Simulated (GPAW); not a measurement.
# Optical response of NbAs

Aim: the dielectric function of NbAs, and the optical constants that follow from it.

Method: DFT, PBE, plane-wave PAW (GPAW data sets), scalar-relativistic, RPA, optical limit, in GPAW 26.7.0.

## (1) The starting structure

Symmetry: I4_1md, No. 109, tetragonal system. Conventional cell: a = 3.452 Å, b = 3.452 Å, c = 11.680 Å, α = 90.00°, β = 90.00°, γ = 90.00°. Nb has 6 As at 2.60 to 2.63 Å nearest. As has 6 Nb at 2.60 to 2.63 Å nearest. Farther neighbours are not listed.

As a file:

```
Nb As
1.0
    -1.72585    1.72585    5.84000
     1.72585   -1.72585    5.84000
     1.72585    1.72585   -5.84000
Nb As
2 2
Cartesian
  0.0000 1.7259 0.0000
  0.0000 0.0000 8.7600
  0.0000 1.7259 4.8589
  0.0000 0.0000 1.9389
```

## (2) Ground state

First the ground state: is it a metal or has it a gap?

This step: DFT, PBE, plane-wave PAW (GPAW data sets), scalar-relativistic, ground state (GPAW 26.7.0).

The input, gs.py:

```python
from ase import Atoms
from ase.dft.bandgap import bandgap
from gpaw import GPAW, PW, FermiDirac

atoms = Atoms(['Nb', 'Nb', 'As', 'As'],
              cell=[[-1.725850000000, 1.725850000000, 5.840000000000],
                    [1.725850000000, -1.725850000000, 5.840000000000],
                    [1.725850000000, 1.725850000000, -5.840000000000]],
              scaled_positions=[[0.500000000000, 0.000000000000, 0.500000000000],
                                [0.750000000000, 0.750000000000, 0.000000000000],
                                [0.916000000000, 0.416000000000, 0.500000000000],
                                [0.166000000000, 0.166000000000, 0.000000000000]],
              pbc=[True, True, True])
atoms.calc = GPAW(mode=PW(500), xc='PBE', kpts={'size': (9, 9, 9), 'gamma': True},
                  occupations=FermiDirac(0.05), maxiter=150, txt='gs.txt')
print('energy (eV)', atoms.get_potential_energy())
print('Fermi level (eV)', atoms.calc.get_fermi_level())
print('valence electrons', atoms.calc.get_number_of_electrons())
print('gap (eV)', bandgap(atoms.calc, output=None)[0])
print('direct gap (eV)', bandgap(atoms.calc, direct=True, output=None)[0])
atoms.calc.write('gs.gpw')
```

On the command line:

```console
$ OMP_NUM_THREADS=1 python gs.py
```

Numbers of over 12 decimals in the logs are rounded to 6 here.

The log of the run:

```text
__  _  _
 | _ |_)|_||  |
 |__||  | ||/\| - 26.7.0

Versions:
  Python: 3.12.14
  ASE:    3.29.0
  Numpy:  2.5.5
  Scipy:  1.18.1
  Libxc:  7.0.0

Input parameters:
  mode=PW(ecut=500.0),
  kpts=MonkhorstPack(size=(9, 9, 9), gamma=True),
  maxiter=150,
  occupations=Occupations(name='fermi-dirac', width=0.05, fixmagmom=False),
  xc=XC(name='PBE')

Diagonalizing LCAO Hamiltonian
Converting LCAO to pw mode

       Nb

         As

       As
         Nb

Atoms  # Å, Bohr magnetons
|   | symbol |         x |         y |        z |    initial magnetic moments |
| 0 |     Nb |  0.000000 |  1.725850 | 0.000000 | ( 0.0000,  0.0000,  0.0000) |
| 1 |     Nb |  0.000000 | -0.000000 | 8.760000 | ( 0.0000,  0.0000,  0.0000) |
| 2 |     As | -0.000000 |  1.725850 | 4.858880 | ( 0.0000,  0.0000,  0.0000) |
| 3 |     As | -0.000000 |  0.000000 | 1.938880 | ( 0.0000,  0.0000,  0.0000) |

Unit cell  # Å
| periodic |         x |         y |         z |  lengths |     angles |
|      yes | -1.725850 |  1.725850 |  5.840000 | 6.329512 | 148.353918 |
|      yes |  1.725850 | -1.725850 |  5.840000 | 6.329512 | 148.353918 |
|      yes |  1.725850 |  1.725850 | -5.840000 | 6.329512 |  45.363182 |

Number of symmetries: 4
Symmetry operations  # r_c * U_cc + t_c -> r_c
|   | kind |            matrix            |
| 0 |  σ   |  1, 1, 1,  0, 0,-1,  0,-1, 0 |
| 1 |  E   |  1, 0, 0,  0, 1, 0,  0, 0, 1 |
| 2 |  C2  |  0, 1, 0,  1, 0, 0, -1,-1,-1 |
| 3 |  σ   |  0, 0,-1,  1, 1, 1, -1, 0, 0 |

BZ-sampling:
  Number of BZ points: 729
  Number of IBZ points: 125

  Monkhorst-Pack size: [9, 9, 9]
  Monkhorst-Pack shift: [0, 0, 0]

K-points  # in reciprocal-cell coordinates
|     |                                coordinates |     weight |
|   0 | (  0.00000000,   0.00000000,   0.00000000) | 0.00137174 |
|   1 | (  0.11111111,  -0.11111111,  -0.11111111) | 0.00274348 |
|   2 | (  0.11111111,  -0.11111111,   0.00000000) | 0.00548697 |
|   3 | (  0.11111111,  -0.11111111,   0.11111111) | 0.00274348 |
|   4 | (  0.11111111,   0.00000000,  -0.11111111) | 0.00548697 |
|   5 | (  0.11111111,   0.00000000,   0.00000000) | 0.00548697 |
|   6 | (  0.11111111,   0.11111111,  -0.11111111) | 0.00274348 |
|   7 | (  0.22222222,  -0.22222222,  -0.22222222) | 0.00274348 |
|   8 | (  0.22222222,  -0.22222222,  -0.11111111) | 0.00548697 |
|   9 | (  0.22222222,  -0.22222222,   0.00000000) | 0.00548697 |
| ... |                                            |            |
| 124 | (  0.44444444,   0.44444444,   0.44444444) | 0.01097394 |

Plane wave coefficients: 1785
Cutoff: 500.0 eV

Spin-components: 1 (collinear spins)
Bands:           26
Projectors:      22
Spin-degeneracy: 2
Datatype:        complex128

Parallelization:
  kpt:    1
  domain: 1
  band:   1

Density:
  Valence electrons: 36.0
  Components: 1
  Grid points: [35 35 35]
  Charge: 0.0  # |e|

Potential:
  Grid points: [35 35 35]

species:
  Nb:
    name:    Niobium
    id:
    Z:       41.0
    valence: 13
    core:    28
    charge:  0.0  # [|e|]
    compensation charges:
      type: gauss
      rc: 0.40  # [Å]
      lmax: 2
    cutoffs:
      filter: 2.35  # [Å]
      core: 1.51  # [Å]
    projectors
    | kind |    occ | energy [eV] | rcut [Å] |
    |   4s |  2.000 |     -58.361 |    1.323 |
    |   5s |  1.000 |      -3.980 |    1.323 |
    |   4p |  6.000 |     -34.526 |    1.323 |
    |   5p |  0.000 |      -1.111 |    1.323 |
    |   4d |  4.000 |      -3.041 |    1.244 |
    |    d |        |      24.171 |    1.244 |

    Using partial waves for Nb as LCAO basis

  As:
    name:    Arsenic
    id:
    Z:       33.0
    valence: 5
    core:    28
    charge:  0.0  # [|e|]
    compensation charges:
      type: gauss
      rc: 0.33  # [Å]
      lmax: 2
    cutoffs:
      filter: 1.87  # [Å]
      core: 2.96  # [Å]
    projectors
    | kind |    occ | energy [eV] | rcut [Å] |
    |   4s |  2.000 |     -14.487 |    1.058 |
    |   4p |  3.000 |      -5.196 |    1.058 |
    |    s |        |      12.725 |    1.058 |
    |    p |        |      22.016 |    1.058 |
    |    d |        |       0.000 |    1.058 |

    Using partial waves for As as LCAO basis

Reference energy: -330818.242778  # eV

eigensolver:
  PPCG
  Converge bands: occupied
  niter=2

density mixing:
  MSR1-Mixer
  Pratt-step length: 0.05
  Maximum mixing coefficient: 0.75
  Old densities: 10
  SVD Regularization: 0.005
  Good broyden scale: 1.0
  Trust region scale: 1.0
  Backstep threshold: 4.0
  History deletion threshold: 6.0
  Fourier metric: weight=20.0, sigma=0.015

occupation numbers:
  Fermi-Dirac:
    width: 0.0500  # eV

poisson solver:
  ecut: 4000.0  # eV

xc functional:
  name: PBE with 2 nearest neighbor stencil

convergence criteria:
- Maximum [total energy] change in last 3 cyles: 0.0005 eV / valence electron
- Maximum integral of absolute [dens]ity change: 0.0001 electrons / valence electron
- Maximum integral of absolute [eigenst]ate change: 4e-08 eV^2 / valence electron
maximum number of iterations: 150

SCF iterations
|iter     |      energy | eigst |  dens |
|iter:   1||  -34.857921 | +0.09 |       |
|iter:   2||  -34.306302 | -1.88 | -0.97 |
|iter:   3||  -32.813114 | -0.53 | -1.02 |
|iter:   4||  -32.790222 | -2.27 | -1.65 |
|iter:   5||  -32.790391 | -2.99 | -1.94 |
|iter:   6||  -32.790222c| -4.13 | -2.76 |
|iter:   7||  -32.790231c| -5.47 | -3.46 |
|iter:   8||  -32.790216c| -6.06 | -3.55 |
|iter:   9||  -32.790216c| -7.32 | -4.00c|
|iter:  10||  -32.790216c| -7.93c| -4.95c|

Converged in 10 steps
SCF loop duration: 290.572 s (29.057 s/step)
Energy contributions relative to reference atoms: (reference = -330818.242778)

Energy contributions:
  Kinetic:          30.651828
  Coulomb:         -36.966046
  Zero:             -0.144922
  External:          0.000000
  Xc:              -26.327303
  Entropy:          -0.007547
  Spinorbit:         0.000000
  ----------------------------
  Free energy:     -32.793989
  Extrapolated:    -32.790216

dipole moment: (-22.255755, -1.757166, 26.797001)  # |e|*Ang

Fermi level: 10.669
Eigenvalues  # (at kpt = [0.000, 0.000, 0.000])
| band index |      eig [eV] | occ [0-2] |
|          0 |       -44.486 |     2.000 |
|        ... |               |           |
|         10 |         4.446 |     2.000 |
|         11 |         7.836 |     2.000 |
|         12 |         8.406 |     2.000 |
|         13 |         8.406 |     2.000 |
|         14 |         8.623 |     2.000 |
|         15 |         8.989 |     2.000 |
|         16 |         9.274 |     2.000 |
|         17 |         9.274 |     2.000 |
|         18 |        11.378 |     0.000 |
|         19 |        11.965 |     0.000 |
|         20 |        13.065 |     0.000 |
|         21 |        13.665 |     0.000 |
|         22 |        13.665 |     0.000 |
|         23 |        14.368 |     0.000 |
|         24 |        14.621 |     0.000 |
|         25 |        14.621 |     0.000 |

No gap
No difference between direct/indirect transitions

--- standard output ---
energy (eV) -32.790216
Fermi level (eV) 10.668786
valence electrons 36.0
gap (eV) 0.0
direct gap (eV) 0.0
```

Wall time 5.1 min (1 thread of Arm Neoverse V1, shared host); peak memory 0.34 GiB.

Numbers from this step:

| Property | Result |
| --- | --- |
| energy | -32.79 eV |
| Fermi energy | 10.67 eV |
| electrons | 36 |

There are states at the Fermi level within the smearing, so the occupations stay smeared and the carriers get a Drude term.

## (3) Ground state

The self-consistent density comes first; it also tells whether there is a gap, which decides the occupations and the need for a Drude term.

The cell differs from the one that the last finished run ended in (a 6.330 → 6.200 Å, b 6.330 → 6.200 Å, c 6.330 → 6.200 Å).

gs.py, as its differences from that of step 2:

```diff
@@ -5,5 +5,5 @@
 atoms = Atoms(['Nb', 'Nb', 'As', 'As'],
-              cell=[[-1.725850000000, 1.725850000000, 5.840000000000],
-                    [1.725850000000, -1.725850000000, 5.840000000000],
-                    [1.725850000000, 1.725850000000, -5.840000000000]],
+              cell=[[-1.690618685700, 1.690618685700, 5.720782874900],
+                    [1.690618685700, -1.690618685700, 5.720782874900],
+                    [1.690618685700, 1.690618685700, -5.720782874900]],
               scaled_positions=[[0.500000000000, 0.000000000000, 0.500000000000],
```

On the command line:

```console
$ OMP_NUM_THREADS=1 python gs.py
```

The log of the run:

```text
__  _  _
 | _ |_)|_||  |
 |__||  | ||/\| - 26.7.0

Versions:
  Python: 3.12.14
  ASE:    3.29.0
  Numpy:  2.5.5
  Scipy:  1.18.1
  Libxc:  7.0.0

Input parameters:
  mode=PW(ecut=500.0),
  kpts=MonkhorstPack(size=(9, 9, 9), gamma=True),
  maxiter=150,
  occupations=Occupations(name='fermi-dirac', width=0.05, fixmagmom=False),
  xc=XC(name='PBE')

Diagonalizing LCAO Hamiltonian
Converting LCAO to pw mode

       Nb

        As

       As

        Nb

Atoms  # Å, Bohr magnetons
|   | symbol |         x |         y |        z |    initial magnetic moments |
| 0 |     Nb |  0.000000 |  1.690619 | 0.000000 | ( 0.0000,  0.0000,  0.0000) |
| 1 |     Nb |  0.000000 | -0.000000 | 8.581174 | ( 0.0000,  0.0000,  0.0000) |
| 2 |     As |  0.000000 |  1.690619 | 4.759691 | ( 0.0000,  0.0000,  0.0000) |
| 3 |     As | -0.000000 |  0.000000 | 1.899300 | ( 0.0000,  0.0000,  0.0000) |

Unit cell  # Å
| periodic |         x |         y |         z |  lengths |     angles |
|      yes | -1.690619 |  1.690619 |  5.720783 | 6.200302 | 148.353918 |
|      yes |  1.690619 | -1.690619 |  5.720783 | 6.200302 | 148.353918 |
|      yes |  1.690619 |  1.690619 | -5.720783 | 6.200302 |  45.363182 |

Number of symmetries: 4
Symmetry operations  # r_c * U_cc + t_c -> r_c
|   | kind |            matrix            |
| 0 |  σ   |  1, 1, 1,  0, 0,-1,  0,-1, 0 |
| 1 |  E   |  1, 0, 0,  0, 1, 0,  0, 0, 1 |
| 2 |  C2  |  0, 1, 0,  1, 0, 0, -1,-1,-1 |
| 3 |  σ   |  0, 0,-1,  1, 1, 1, -1, 0, 0 |

BZ-sampling:
  Number of BZ points: 729
  Number of IBZ points: 125

  Monkhorst-Pack size: [9, 9, 9]
  Monkhorst-Pack shift: [0, 0, 0]

K-points  # in reciprocal-cell coordinates
|     |                                coordinates |     weight |
|   0 | (  0.00000000,   0.00000000,   0.00000000) | 0.00137174 |
|   1 | (  0.11111111,  -0.11111111,  -0.11111111) | 0.00274348 |
|   2 | (  0.11111111,  -0.11111111,   0.00000000) | 0.00548697 |
|   3 | (  0.11111111,  -0.11111111,   0.11111111) | 0.00274348 |
|   4 | (  0.11111111,   0.00000000,  -0.11111111) | 0.00548697 |
|   5 | (  0.11111111,   0.00000000,   0.00000000) | 0.00548697 |
|   6 | (  0.11111111,   0.11111111,  -0.11111111) | 0.00274348 |
|   7 | (  0.22222222,  -0.22222222,  -0.22222222) | 0.00274348 |
|   8 | (  0.22222222,  -0.22222222,  -0.11111111) | 0.00548697 |
|   9 | (  0.22222222,  -0.22222222,   0.00000000) | 0.00548697 |
| ... |                                            |            |
| 124 | (  0.44444444,   0.44444444,   0.44444444) | 0.01097394 |

Plane wave coefficients: 1677
Cutoff: 500.0 eV

Spin-components: 1 (collinear spins)
Bands:           26
Projectors:      22
Spin-degeneracy: 2
Datatype:        complex128

Parallelization:
  kpt:    1
  domain: 1
  band:   1

Density:
  Valence electrons: 36.0
  Components: 1
  Grid points: [32 32 32]
  Charge: 0.0  # |e|

Potential:
  Grid points: [32 32 32]

species:
  Nb:
    name:    Niobium
    id:
    Z:       41.0
    valence: 13
    core:    28
    charge:  0.0  # [|e|]
    compensation charges:
      type: gauss
      rc: 0.40  # [Å]
      lmax: 2
    cutoffs:
      filter: 2.35  # [Å]
      core: 1.51  # [Å]
    projectors
    | kind |    occ | energy [eV] | rcut [Å] |
    |   4s |  2.000 |     -58.361 |    1.323 |
    |   5s |  1.000 |      -3.980 |    1.323 |
    |   4p |  6.000 |     -34.526 |    1.323 |
    |   5p |  0.000 |      -1.111 |    1.323 |
    |   4d |  4.000 |      -3.041 |    1.244 |
    |    d |        |      24.171 |    1.244 |

    Using partial waves for Nb as LCAO basis

  As:
    name:    Arsenic
    id:
    Z:       33.0
    valence: 5
    core:    28
    charge:  0.0  # [|e|]
    compensation charges:
      type: gauss
      rc: 0.33  # [Å]
      lmax: 2
    cutoffs:
      filter: 1.87  # [Å]
      core: 2.96  # [Å]
    projectors
    | kind |    occ | energy [eV] | rcut [Å] |
    |   4s |  2.000 |     -14.487 |    1.058 |
    |   4p |  3.000 |      -5.196 |    1.058 |
    |    s |        |      12.725 |    1.058 |
    |    p |        |      22.016 |    1.058 |
    |    d |        |       0.000 |    1.058 |

    Using partial waves for As as LCAO basis

Reference energy: -330818.242778  # eV

eigensolver:
  PPCG
  Converge bands: occupied
  niter=2

density mixing:
  MSR1-Mixer
  Pratt-step length: 0.05
  Maximum mixing coefficient: 0.75
  Old densities: 10
  SVD Regularization: 0.005
  Good broyden scale: 1.0
  Trust region scale: 1.0
  Backstep threshold: 4.0
  History deletion threshold: 6.0
  Fourier metric: weight=20.0, sigma=0.015

occupation numbers:
  Fermi-Dirac:
    width: 0.0500  # eV

poisson solver:
  ecut: 4000.0  # eV

xc functional:
  name: PBE with 2 nearest neighbor stencil

convergence criteria:
- Maximum [total energy] change in last 3 cyles: 0.0005 eV / valence electron
- Maximum integral of absolute [dens]ity change: 0.0001 electrons / valence electron
- Maximum integral of absolute [eigenst]ate change: 4e-08 eV^2 / valence electron
maximum number of iterations: 150

SCF iterations
|iter     |      energy | eigst |  dens |
|iter:   1||  -34.431974 | +0.14 |       |
|iter:   2||  -33.946066 | -1.89 | -1.00 |
|iter:   3||  -32.572368 | -0.60 | -1.05 |
|iter:   4||  -32.555847 | -2.38 | -1.68 |
|iter:   5||  -32.556538c| -3.09 | -1.97 |
|iter:   6||  -32.556463c| -4.30 | -2.82 |
|iter:   7||  -32.556466c| -5.71 | -3.55 |
|iter:   8||  -32.556461c| -6.28 | -3.75 |
|iter:   9||  -32.556460c| -7.25 | -4.04c|
|iter:  10||  -32.556460c| -8.17c| -5.01c|

Converged in 10 steps
SCF loop duration: 144.589 s (14.459 s/step)
Energy contributions relative to reference atoms: (reference = -330818.242778)

Energy contributions:
  Kinetic:          52.554830
  Coulomb:         -54.767219
  Zero:             -0.180700
  External:          0.000000
  Xc:              -30.159828
  Entropy:          -0.007088
  Spinorbit:         0.000000
  ----------------------------
  Free energy:     -32.560004
  Extrapolated:    -32.556460

dipole moment: (-21.842132, -1.671397, 26.269165)  # |e|*Ang

Fermi level: 11.540
Eigenvalues  # (at kpt = [0.000, 0.000, 0.000])
| band index |      eig [eV] | occ [0-2] |
|          0 |       -43.474 |     2.000 |
|        ... |               |           |
|         10 |         5.009 |     2.000 |
|         11 |         8.498 |     2.000 |
|         12 |         9.182 |     2.000 |
|         13 |         9.182 |     2.000 |
|         14 |         9.310 |     2.000 |
|         15 |         9.702 |     2.000 |
|         16 |        10.097 |     2.000 |
|         17 |        10.097 |     2.000 |
|         18 |        12.318 |     0.000 |
|         19 |        12.964 |     0.000 |
|         20 |        14.144 |     0.000 |
|         21 |        14.806 |     0.000 |
|         22 |        14.806 |     0.000 |
|         23 |        15.463 |     0.000 |
|         24 |        15.804 |     0.000 |
|         25 |        15.804 |     0.000 |

No gap
No difference between direct/indirect transitions

--- standard output ---
energy (eV) -32.556460
Fermi level (eV) 11.540282
valence electrons 36.0
gap (eV) 0.0
direct gap (eV) 0.0
```

Elapsed: 2.6 min, on 1 thread; peak memory 0.31 GiB.

This step gave:

| Item | Value |
| --- | --- |
| energy | -32.56 eV |
| Fermi energy | 11.54 eV |

There are states at the Fermi level within the smearing, so the occupations stay smeared and the carriers get a Drude term.

## (4) Bands for the response

The response needs many more empty bands than the density does.

This step: DFT, PBE, plane-wave PAW (GPAW data sets), scalar-relativistic, bands at fixed density (GPAW 26.7.0).

The input, nscf.py:

```python
from ase.dft.bandgap import bandgap
from gpaw import GPAW, FermiDirac

calc = GPAW('gs.gpw').fixed_density(kpts={'size': (12, 12, 12), 'gamma': True}, nbands=55, convergence={'bands': 49},
                                    occupations=FermiDirac(0.05), txt='nscf.txt')
print('gap (eV)', bandgap(calc, output=None)[0])
print('direct gap (eV)', bandgap(calc, direct=True, output=None)[0])
print('top band over the Fermi level (eV)', min(calc.get_eigenvalues(kpt=k)[48] for k in range(len(calc.get_ibz_k_points()))) - calc.get_fermi_level())
calc.write('full.gpw', mode='all')
```

On the command line:

```console
$ OMP_NUM_THREADS=1 python nscf.py
```

The log of the run:

```text
Diagonalizing LCAO Hamiltonian
Converting LCAO to pw mode
convergence criteria:
- Maximum integral of absolute [eigenst]ate change: 4e-08 eV^2 / valence electron
maximum number of iterations: 150

SCF iterations
|iter     |      energy | eigst |  dens |
|iter:   1||             | +3.10 |       |
|iter:   2||             | +1.88 |       |
|iter:   3||             | +0.78 |       |
|iter:   4||             | -0.42 |       |
|iter:   5||             | -1.35 |       |
|iter:   6||             | -2.33 |       |
|iter:   7||             | -3.12 |       |
|iter:   8||             | -4.07 |       |
|iter:   9||             | -4.85 |       |
|iter:  10||             | -5.81 |       |
|iter:  11||             | -6.60 |       |
|iter:  12||             | -7.31 |       |
|iter:  13||             | -7.80c|       |
SCF steps: 13
  __  _  _
 | _ |_)|_||  |
 |__||  | ||/\| - 26.7.0

Versions:
  Python: 3.12.14
  ASE:    3.29.0
  Numpy:  2.5.5
  Scipy:  1.18.1
  Libxc:  7.0.0

Input parameters:
  mode=PW(ecut=500.0),
  convergence={'bands': 49},
  gpts=array([32, 32, 32]),
  kpts=MonkhorstPack(size=(12, 12, 12), gamma=True),
  maxiter=150,
  nbands=55,
  occupations=Occupations(name='fermi-dirac', width=0.05, fixmagmom=False),
  parallel={},
  xc=XC(name='PBE')

--- standard output ---
gap (eV) 0.0
direct gap (eV) 0.0
top band over the Fermi level (eV) 24.411986
```

Run time: 15 min. Hardware: 1 thread; peak memory 0.74 GiB.

(Part 1 of 2 ends here.)

[Machine, clock and banner lines and Python warnings are left out of the logs.]

[Logs are printed without paths, hosts, clocks, repeated set-up lines and the standing remarks that a program may print on its own settings, such as how far it seeks lower states.]

[Hosts, paths, dates, database ids (printed as entryN), source tags and the programs' standing remarks are cut or masked in the printed files.]
